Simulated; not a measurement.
**Charge state +1 of P_Sr in SrO (Fm-3m)**

One charge state (+1) of a substitutional impurity in SrO (Fm-3m), run in a cell of 54 host atoms with 1 Sr taken out and 1 P put in.

Calculated with an electronic-structure code; plane-wave PAW DFT, r2SCAN; relaxation and single points of a defect supercell at fixed charge in a uniform background.

## (1) Set-up

The cell holds 54 atoms: 26 Sr, 27 O and 1 P. Cell: a = 10.947 Å, b = 10.947 Å, c = 10.947 Å, α = 60.0°, β = 60.0°, γ = 60.0°. It derives from SrO (space group Fm-3m). Nearest the centre at fractional (0.500, 0.500, 0.500): P27 at 0.00 Å, O30 at 2.58 Å, O36 at 2.58 Å, O52 at 2.58 Å, O48 at 2.58 Å, O46 at 2.58 Å, O34 at 2.58 Å, Sr11 at 3.65 Å. The cell carries charge +1.

As a file:

```xyz
54
Lattice="0.0000 7.7404 7.7404 7.7404 0.0000 7.7404 7.7404 7.7404 0.0000" Properties=species:S:1:pos:R:3 pbc="T T T"
Sr    2.5801    2.5801    2.5801
O     0.0000    0.0000    0.0000
Sr    5.1603    5.1603    2.5801
O     2.5801    2.5801    0.0000
Sr    7.7404    7.7404    2.5801
O     5.1603    5.1603    0.0000
Sr    5.1603    2.5801    5.1603
O     2.5801    0.0000    2.5801
Sr    7.7404    5.1603    5.1603
O     5.1603    2.5801    2.5801
Sr   10.3205    7.7404    5.1603
O     7.7404    5.1603    2.5801
Sr    7.7404    2.5801    7.7404
O     5.1603    0.0000    5.1603
Sr   10.3205    5.1603    7.7404
O     7.7404    2.5801    5.1603
Sr   12.9007    7.7404    7.7404
O    10.3205    5.1603    5.1603
Sr    2.5801    5.1603    5.1603
O     0.0000    2.5801    2.5801
Sr    5.1603    7.7404    5.1603
O     2.5801    5.1603    2.5801
Sr    7.7404   10.3205    5.1603
O     5.1603    7.7404    2.5801
Sr    5.1603    5.1603    7.7404
O     2.5801    2.5801    5.1603
P     7.7404    7.7404    7.7404
O     5.1603    5.1603    5.1603
Sr   10.3205   10.3205    7.7404
O     7.7404    7.7404    5.1603
Sr    7.7404    5.1603   10.3205
O     5.1603    2.5801    7.7404
Sr   10.3205    7.7404   10.3205
O     7.7404    5.1603    7.7404
Sr   12.9007   10.3205   10.3205
O    10.3205    7.7404    7.7404
Sr    2.5801    7.7404    7.7404
O     0.0000    5.1603    5.1603
Sr    5.1603   10.3205    7.7404
O     2.5801    7.7404    5.1603
Sr    7.7404   12.9007    7.7404
O     5.1603   10.3205    5.1603
Sr    5.1603    7.7404   10.3205
O     2.5801    5.1603    7.7404
Sr    7.7404   10.3205   10.3205
O     5.1603    7.7404    7.7404
Sr   10.3205   12.9007   10.3205
O     7.7404   10.3205    7.7404
Sr    7.7404    7.7404   12.9007
O     5.1603    5.1603   10.3205
Sr   10.3205   10.3205   12.9007
O     7.7404    7.7404   10.3205
Sr   12.9007   12.9007   12.9007
O    10.3205   10.3205   10.3205
```

Known beforehand: the electronic dielectric constant, 3.86, and the static one, 21.43, computed on the host (DFPT, PBEsol, on the r2SCAN cell), and a cell off the functional's own equilibrium shifts the ionic part.

The cell's shortest repeat is 10.9 Å.

## (2) Relaxation, r2SCAN

Random displacements of about 0.05 Å break the site symmetry at the start, so that the relaxation can reach a distorted minimum if there is one. Forces are taken at one point at (¼, ¼, ¼). The cell holds 1 electron fewer than the neutral one, with a uniform background that keeps it neutral on the whole.

qp1.relax/input.yaml

```yaml
crystal:
  lattice:
    - [0.0, 2.58013597, 2.58013597]
    - [2.58013597, 0.0, 2.58013597]
    - [2.58013597, 2.58013597, 0.0]
  atoms:
    - { symbol: Sr, position: [0.5, 0.5, 0.5] }
    - { symbol: O, position: [0.0, 0.0, 0.0] }
  supercell: [3, 3, 3]
  defects: [{ substitution: { at: 26, symbol: P } }]
total_charge: 1
basis:
  ecutwfc: 500
  xc_grid: 2
hamiltonian:
  xc: r2scan
  pseudopotentials: { kind: paw, paw: { folder: soft_1 } }
kpoints:
  mp_grid: { grid: [1, 1, 1], shift: [0.25, 0.25, 0.25] }
scf:
  occupations: { method: fixed }
  max_iter: 80
output:
  forces: true
  charged_corrections: { epsilon: 3.86, static_epsilon: 21.43 }
relax:
  f_tol: 0.02
  max_steps: 80
  random_displacement: { amplitude: 0.05, seed: 1220 }
checkpoint:
  write: "../qp1.relax.run"
  compress: false
  write_wavefunctions: true
  write_every: 100000
```

Launch:

```bash
dft run input.yaml --threads 4 --pin off --max-ram 15073MiB --backend cpu --events-out ev --progress --plain --runs-dir out
```

Numbers of over 12 decimals in the logs are rounded to 6 here.

Output:

```text
[... repeated set-up lines and file paths are left out, and long positions are rounded to six places ...]
Engine: dft, aarch64-unknown-linux-gnu
Pseudopotentials: kind: paw
Pseudopotential: Sr, paw, valence charge 10, recommended cutoff 500 eV (meta_gga), soft_1/Sr.paw
Pseudopotential: O, paw, valence charge 6, recommended cutoff 500 eV (meta_gga), soft_1/O.paw
Pseudopotential: P, paw, valence charge 5, recommended cutoff 500 eV (meta_gga), soft_1/P.paw
Functional definition: r2SCAN
  parameter k0 = 0.174
  parameter k1 = 0.065
  parameter a1 = 4.9479
  exchange = r2scan_x(k0 = k0, k1 = k1, a1 = a1)
  correlation = r2scan_c
Crystal: 54 atoms, lattice volume = 927.516 Å³
Basis set: ecut = 500 eV, 23505 PW (Γ), exchange–correlation on 160×160×160 points (8 copies of the dense FFT grid, shifted against one another)
Bands: 267, of which v1, the nominal top of the filled ones, is band 213 counted from 1 (212 counted from 0)
Symmetry: 1 space group operations
k-points: 1
Non-local potential: Sr, projectors of the file, l = 0: 3, l = 1: 2, l = 2: 2
Non-local potential: O, projectors of the file, l = 0: 2, l = 1: 2, l = 2: 1
Non-local potential: P, projectors of the file, l = 0: 2, l = 1: 2, l = 2: 1
PAW form: soft (Blöchl's): semilocal exchange-correlation on the pseudo side does not see the compensation charge
PAW frozen core: Sr, regenerated for the run's functional (the file was generated under x = pbe(κ = 0.804, μ = 0.219515), c = pbe(β = 0.066725))
PAW frozen core: O, regenerated for the run's functional (the file was generated under x = pbe(κ = 0.804, μ = 0.219515), c = pbe(β = 0.066725))
PAW frozen core: P, regenerated for the run's functional (the file was generated under x = pbe(κ = 0.804, μ = 0.219515), c = pbe(β = 0.066725))
PAW one-centre angular grid: Sr, 302 points (default); XC on 160 Gauss nodes
PAW one-centre angular grid: O, 302 points (default); XC on 160 Gauss nodes
PAW one-centre angular grid: P, 302 points (default); XC on 160 Gauss nodes
Initial density: superposition of atomic densities (chi_scale 0.1, normalization cell, long waves kept (reshape's long-wave potential 0.30 eV rms))
Initial wavefunctions: pseudopotential atomic-orbital guess
Functional: x = r2scan, c = r2scan; τ floored in thin density (d = 2e-4 eV/Å³)
SCF iter   1: F=—  HF=-108646.063747 eV  |F-HF|=—  |Δ(HF+E_count)|=         —  Δρ=7.41e-2  dr2=7.43e1  dr2_τ=2.18e0  ethr=3.10e-3  ⟨swp⟩=12.0  Hψ=1258  notcnv=0  defer=54
preconditioner: auto → Resta (q_TF=auto, 2.396 Å⁻¹)  ε∞=3.2  [insulator: Δε(μ)=1.415 eV  Ē_g=15.988 eV  n_scr=180 (ndim 8)  ℏωp=23.6 eV  f_vac=0.000  ε∞_Penn≈3.2]
SCF iter   2: F=—  HF=-108636.136257 eV  |F-HF|=—  |Δ(HF+E_count)|=    9.93e0  Δρ=3.16e-2  dr2=1.42e1  dr2_τ=1.29e0  ethr=3.10e-3  ⟨swp⟩=6.0  Hψ=584  notcnv=0  defer=48
SCF iter   3: F=—  HF=-108635.392521 eV  |F-HF|=—  |Δ(HF+E_count)|=   7.44e-1  Δρ=1.96e-2  dr2=3.27e0  dr2_τ=3.52e-1  ethr=3.10e-3  ⟨swp⟩=3.0  Hψ=372  notcnv=0  defer=51
SCF iter   4: F=—  HF=-108635.633779 eV  |F-HF|=—  |Δ(HF+E_count)|=   2.41e-1  Δρ=8.78e-3  dr2=7.92e-1  dr2_τ=5.62e-2  ethr=7.67e-4  ⟨swp⟩=3.0  Hψ=371  notcnv=0  defer=52
SCF iter   5: F=—  HF=-108635.709231 eV  |F-HF|=—  |Δ(HF+E_count)|=   7.55e-2  Δρ=4.46e-3  dr2=1.95e-1  dr2_τ=2.13e-2  ethr=1.86e-4  ⟨swp⟩=3.0  Hψ=476  notcnv=0  defer=52
SCF iter   6: F=—  HF=-108635.691765 eV  |F-HF|=—  |Δ(HF+E_count)|=   1.75e-2  Δρ=1.79e-3  dr2=2.76e-2  dr2_τ=2.51e-3  ethr=4.58e-5  ⟨swp⟩=3.0  Hψ=406  notcnv=0  defer=52
SCF iter   7: F=—  HF=-108635.693396 eV  |F-HF|=—  |Δ(HF+E_count)|=   1.63e-3  Δρ=1.05e-3  dr2=9.81e-3  dr2_τ=1.06e-3  ethr=6.49e-6  ⟨swp⟩=4.0  Hψ=413  notcnv=0  defer=52
SCF iter   8: F=—  HF=-108635.694745 eV  |F-HF|=—  |Δ(HF+E_count)|=   1.35e-3  Δρ=2.00e-4  dr2=2.92e-4  dr2_τ=2.14e-5  ethr=2.30e-6  ⟨swp⟩=3.0  Hψ=455  notcnv=0  defer=52
SCF iter   9: F=—  HF=-108635.694895 eV  |F-HF|=—  |Δ(HF+E_count)|=   1.50e-4  Δρ=1.09e-4  dr2=1.00e-4  dr2_τ=9.77e-6  ethr=6.86e-8  ⟨swp⟩=2.0  Hψ=408  notcnv=0  defer=52
SCF iter  10: F=—  HF=-108635.694886 eV  |F-HF|=—  |Δ(HF+E_count)|=   8.94e-6  Δρ=4.78e-5  dr2=1.97e-5  dr2_τ=2.25e-6  ethr=2.36e-8  ⟨swp⟩=2.0  Hψ=408  notcnv=0  defer=52
SCF iter  11: F=-108635.694885 eV  HF=-108635.694885 eV  |F-HF|=4.43e-7  |Δ(HF+E_count)|=   1.15e-6  Δρ=1.24e-5  dr2=1.33e-6  dr2_τ=1.41e-7  ethr=2.35e-9  ⟨swp⟩=5.0  Hψ=856  notcnv=0
SCF 1 converged in 11 iterations: F = -108635.694885 eV  dr2 = 1.33e-6
  greatest PAW one-centre occupation: 0.989 electrons in one spin orbital (limit 2), on the Sr atom at site 30 (counted from 0), in its partial waves of l = 0
relax step   1: F+E_penalty+E_count = -108635.69488468 eV  Δ(F+E_penalty+E_count) = +0.000e0 eV  max|allowed force component| = 1.155e0 eV/Å  Δτ_max = 0.0000 Å  (11 SCF iters, dr2 threshold 1.00e-5 eV, accepted)
[... the SCF cycles and remarks between the steps are left out from here to the last step ...]
relax step   2: F+E_penalty+E_count = -108636.48687175 eV  Δ(F+E_penalty+E_count) = -7.920e-1 eV  max|allowed force component| = 7.875e-1 eV/Å  Δτ_max = 0.1949 Å  (7 SCF iters, dr2 threshold 8.34e-5 eV, accepted)
relax step   3: F+E_penalty+E_count = -108637.00813276 eV  Δ(F+E_penalty+E_count) = -5.213e-1 eV  max|allowed force component| = 7.386e-1 eV/Å  Δτ_max = 0.1085 Å  (7 SCF iters, dr2 threshold 3.88e-5 eV, accepted)
relax step   4: F+E_penalty+E_count = -108637.54613404 eV  Δ(F+E_penalty+E_count) = -5.380e-1 eV  max|allowed force component| = 1.246e0 eV/Å  Δτ_max = 0.1950 Å  (7 SCF iters, dr2 threshold 1.00e-4 eV, accepted)
relax step   5: F+E_penalty+E_count = -108638.57507026 eV  Δ(F+E_penalty+E_count) = -1.029e0 eV  max|allowed force component| = 1.520e0 eV/Å  Δτ_max = 0.1570 Å  (7 SCF iters, dr2 threshold 1.00e-4 eV, accepted)
relax step   6: F+E_penalty+E_count = -108639.41738118 eV  Δ(F+E_penalty+E_count) = -8.423e-1 eV  max|allowed force component| = 2.057e0 eV/Å  Δτ_max = 0.1902 Å  (7 SCF iters, dr2 threshold 1.00e-4 eV, accepted)
relax step   7: F+E_penalty+E_count = -108640.11760007 eV  Δ(F+E_penalty+E_count) = -7.002e-1 eV  max|allowed force component| = 1.272e0 eV/Å  Δτ_max = 0.2000 Å  (7 SCF iters, dr2 threshold 1.00e-4 eV, accepted)
relax step   8: F+E_penalty+E_count = -108640.53426428 eV  Δ(F+E_penalty+E_count) = -4.167e-1 eV  max|allowed force component| = 3.725e-1 eV/Å  Δτ_max = 0.2000 Å  (7 SCF iters, dr2 threshold 1.00e-4 eV, accepted)
relax step   9: F+E_penalty+E_count = -108640.54984758 eV  Δ(F+E_penalty+E_count) = -1.558e-2 eV  max|allowed force component| = 1.741e-1 eV/Å  Δτ_max = 0.0477 Å  (6 SCF iters, dr2 threshold 1.19e-5 eV, accepted)
relax step  10: F+E_penalty+E_count = -108640.55368451 eV  Δ(F+E_penalty+E_count) = -3.837e-3 eV  max|allowed force component| = 5.324e-2 eV/Å  Δτ_max = 0.0158 Å  (6 SCF iters, dr2 threshold 2.60e-6 eV, accepted)
SCF iter   1: F=—  HF=-108640.551176 eV  |F-HF|=—  |Δ(HF+E_count)|=         —  Δρ=4.18e-4  dr2=1.72e-3  dr2_τ=1.30e-2  ethr=3.93e-6  ⟨swp⟩=6.0  Hψ=635  notcnv=0  defer=51
SCF iter   2: F=—  HF=-108640.553460 eV  |F-HF|=—  |Δ(HF+E_count)|=   2.28e-3  Δρ=2.01e-4  dr2=3.25e-4  dr2_τ=3.49e-5  ethr=4.04e-7  ⟨swp⟩=2.0  Hψ=498  notcnv=0  defer=51
SCF iter   3: F=—  HF=-108640.553418 eV  |F-HF|=—  |Δ(HF+E_count)|=   4.15e-5  Δρ=9.98e-5  dr2=7.84e-5  dr2_τ=1.20e-5  ethr=7.63e-8  ⟨swp⟩=3.0  Hψ=485  notcnv=0  defer=51
SCF iter   4: F=—  HF=-108640.555113 eV  |F-HF|=—  |Δ(HF+E_count)|=   1.70e-3  Δρ=2.70e-5  dr2=4.94e-6  dr2_τ=4.65e-7  ethr=1.84e-8  ⟨swp⟩=2.0  Hψ=407  notcnv=0  defer=50
SCF iter   5: F=—  HF=-108640.555116 eV  |F-HF|=—  |Δ(HF+E_count)|=   2.39e-6  Δρ=1.36e-5  dr2=1.38e-6  dr2_τ=1.88e-7  ethr=1.16e-9  ⟨swp⟩=3.0  Hψ=484  notcnv=0  defer=50
SCF iter   6: F=-108640.555116 eV  HF=-108640.555116 eV  |F-HF|=1.09e-8  |Δ(HF+E_count)|=   1.78e-7  Δρ=3.31e-6  dr2=8.13e-8  dr2_τ=1.16e-8  ethr=2.35e-11  ⟨swp⟩=4.0  Hψ=1261  notcnv=0
SCF 11 converged in 6 iterations: F = -108640.555116 eV  dr2 = 8.13e-8
relax step  11: F+E_penalty+E_count = -108640.55511560 eV  Δ(F+E_penalty+E_count) = -1.431e-3 eV  max|allowed force component| = 6.780e-3 eV/Å  Δτ_max = 0.0051 Å  (6 SCF iters, accepted)
NSCF: frozen V_eff on 1 k-points
the band table was solved once a step of the walk had ended and its energy, with any forces and stress, was formed, with the checks that follow a solve (1416 applications of the Hamiltonian). They found nothing against the state; [...]
iter 1 solved again at ethr=1.91e-11 eV; its pass at ethr=3.10e-3 eV (dr2=8.15e-8 eV) is discarded
SCF iter   1: F=—  HF=-108640.555116 eV  |F-HF|=—  |Δ(HF+E_count)|=         —  Δρ=3.32e-6  dr2=8.14e-8  dr2_τ=1.16e-8  ethr=1.91e-11  ⟨swp⟩=1.0  Hψ=745  notcnv=0
SCF iter   2: F=-108640.555116 eV  HF=-108640.555116 eV  |F-HF|=7.61e-9  |Δ(HF+E_count)|=   2.52e-8  Δρ=1.74e-6  dr2=2.31e-8  dr2_τ=2.06e-9  ethr=1.91e-11  ⟨swp⟩=5.0  Hψ=781  notcnv=0
SCF 12 converged in 2 iterations: F = -108640.555116 eV  dr2 = 2.31e-8
NSCF: frozen V_eff on 1 k-points
the band table was solved once a step of the walk had ended and its energy, with any forces and stress, was formed, with the checks that follow a solve (958 applications of the Hamiltonian). They found nothing against the state; [...]
SCF converged after 2 iterations
Free energy (F): -108640.555116 eV
Harris-Foulkes:  -108640.555116 eV  (|F-HF|=7.61e-9)
Internal energy: -108640.555116 eV  (E = F + TS)
E sigma→0 (E₀):  -108640.555116 eV
Fermi energy:    8.521313 eV
--- Per-component energies (eV) ---
  E_band       = -1932.647854
  E_kinetic    = 10776.297170
  E_local      = -24010.972840  (includes V_loc(G=0)·N_el)
  E_nonlocal   = 7468.597406
  E_hartree    = 6541.203889
  E_xc         = -6321.017377
  E_vxc        = -7328.952574  (∫ρ·V_xc dr)
  E_paw        = -75513.933231  (= ΣΔE_a)
  E_vpaw       = -2341.460635  (= ΣTr[D̂ρ^β])
  E_aug_tail   = 0.007216  (compensation charges beyond the density's cutoff)
  E_vtau       = 421.428807  (kinetic-family band-sum trace: ∫τ·v_τ [+ j·A + Jᵃ·Aᵃ] dr)
  E_ewald      = -27575.987156
  E_core_change = -4.750194  (= ΣΔE_core)
  E_smearing   = -0.000000  (= −TS)
  E_closure    = -0.000000  (closes the sum)
  E_deformation_potential = 18.262055  (in the stress; not in F)
  Σ components = -108640.555116   (vs F -108640.555116, Δ=0.00e0)
--- Forces (eV/Å), atoms counted from 1 ---
  atom   1  Sr     0.00010371    -0.00024337    -0.00019687
  atom   2  O     -0.00054203     0.00011179     0.00003035
  [... 6 atoms left out ...]
  atom   9  Sr     0.00030473    -0.00077639    -0.00074712
  [... 1 atom left out ...]
  atom  11  Sr     0.00036491     0.00005157    -0.00045152
  [... 3 atoms left out ...]
  atom  15  Sr     0.00048341     0.00019098     0.00015317
  [... 11 atoms left out ...]
  atom  27  P     -0.00653164    -0.00642739    -0.00686594
  [... 2 atoms left out ...]
  atom  30  O      0.00077742     0.00048527    -0.00088610
  [... 3 atoms left out ...]
  atom  34  O      0.00063099    -0.00184326     0.00052157
  [... 1 atom left out ...]
  atom  36  O      0.00238971     0.00190381     0.00178764
  [... 9 atoms left out ...]
  atom  46  O     -0.00166299     0.00102261     0.00045513
  [... 1 atom left out ...]
  atom  48  O      0.00143271     0.00224340     0.00186501
  [... 3 atoms left out ...]
  atom  52  O      0.00156237     0.00149504     0.00297232
  [... 2 atoms left out ...]
  max |Σ_I F_I| component: 6.74e-3 eV/Å
--- Charged-cell corrections in eV (Makov–Payne, q = +1.000 e, ε = 21.430) ---
  F (periodic)     = -108640.555116  (uncorrected; the corrections below are reported, never added to it)
  E_corr1          = +0.099502  (monopole, q²α_M/2εL)
  F Makov-Payne    = -108640.455614  (F + E_corr1; no measured alignment; for a localised charge, not one spread in a band: unchecked)
  no potential alignment in this run, which stands beside a crystal: run the host's input off dft write-host-input, and read the two finished runs by dft place-levels (neither reads a slab, a wire or a sheet, whose cell leaves a vacuum)
--- Band table (eV) ---
  k-point 0: bands = ["-26.2384", "-26.1918", "-26.1914", "-26.0419", [... 259 left out ...] "15.3603", "15.4995", "15.5173", "15.5174"]
--- Relaxed structure (11 steps of the walk, 11 accepted, 0 SCFs on fresh bases) ---
  F+E_penalty+E_count = -108640.55511560 eV   max|allowed force component| = 6.780e-3 eV/Å
  atoms:
    - { symbol: Sr, position: [0.166933, 0.167180, 0.167108] }
    - { symbol: O, position: [-0.006627, -0.006365, -0.006430] }
    [... 6 atoms left out ...]
    - { symbol: Sr, position: [0.180413, 0.500883, 0.500827] }
    [... 1 atom left out ...]
    - { symbol: Sr, position: [0.170311, 0.490442, 0.832591] }
    [... 3 atoms left out ...]
    - { symbol: Sr, position: [0.170303, 0.832666, 0.490368] }
    [... 11 atoms left out ...]
    - { symbol: P, position: [0.522651, 0.522893, 0.522844] }
    [... 2 atoms left out ...]
    - { symbol: O, position: [0.313948, 0.314180, 0.688324] }
    [... 3 atoms left out ...]
    - { symbol: O, position: [0.313951, 0.688382, 0.314132] }
    [... 1 atom left out ...]
    - { symbol: O, position: [0.391676, 0.629242, 0.629183] }
    [... 9 atoms left out ...]
    - { symbol: O, position: [0.688137, 0.314203, 0.314120] }
    [... 1 atom left out ...]
    - { symbol: O, position: [0.628990, 0.391929, 0.629197] }
    [... 3 atoms left out ...]
    - { symbol: O, position: [0.628994, 0.629233, 0.391881] }
    [... 2 atoms left out ...]
```

Wall time 3.8 min (4 threads of Arm Neoverse V1, shared host); peak memory 2.2 GiB.

The steps of the relaxation:

```
step  energy less that of the first step (eV)  largest force component (eV/Å)
   1                                   0.0000                          1.1550
   2                                  -0.7920                          0.7875
   3                                  -1.3132                          0.7386
   4                                  -1.8512                          1.2463
   5                                  -2.8802                          1.5199
   6                                  -3.7225                          2.0574
   7                                  -4.4227                          1.2723
   8                                  -4.8394                          0.3725
   9                                  -4.8550                          0.1741
  10                                  -4.8588                          0.0532
  11                                  -4.8602                          0.0068
```

The atoms that moved most (Å, from the sites as typed, ahead of the random displacement, the mean shift of all atoms taken out):

```
atom      dx      dy      dz  length
 O52   0.161   0.161  -0.582   0.625
 O36  -0.582   0.161   0.161   0.625
 O48   0.161  -0.582   0.161   0.625
 P27   0.352   0.352   0.352   0.610
 O30   0.017   0.017  -0.299   0.300
 O46  -0.299   0.017   0.017   0.300
 O34   0.017  -0.299   0.017   0.300
  O2  -0.101  -0.101  -0.101   0.175
```

The largest force component ends at 0.0068 eV/Å, within the tolerance of 0.02 eV/Å. The energy fell by 4.86 eV, counted from the randomly displaced start.

Neighbours of P27 at the end:

```
atom  distance (Å)
 O52         1.668
 O36         1.668
 O48         1.668
 O34         3.265
 O46         3.265
 O30         3.265
Sr29         3.310
Sr33         3.310
Sr45         3.310
```

Among the atoms that came to bonding distance: O36–P27 1.67 Å (from 2.58); O48–P27 1.67 Å (from 2.58); O52–P27 1.67 Å (from 2.58).

(Continued in part 2 of 2.)

[Logs are printed without paths, hosts, clocks, repeated set-up lines and the standing remarks that a program may print on its own settings, such as how far it seeks lower states.]

[Hosts, paths, dates, database ids (printed as entryN), source tags and the programs' standing remarks are cut or masked in the printed files.]

[A defect's name tells the site on which it was built; relaxed atoms can leave that site.]

[For some hosts the program warned that the k-mesh of the response run may be too coarse for force constants and the static dielectric constant; such warnings are not shown here.]
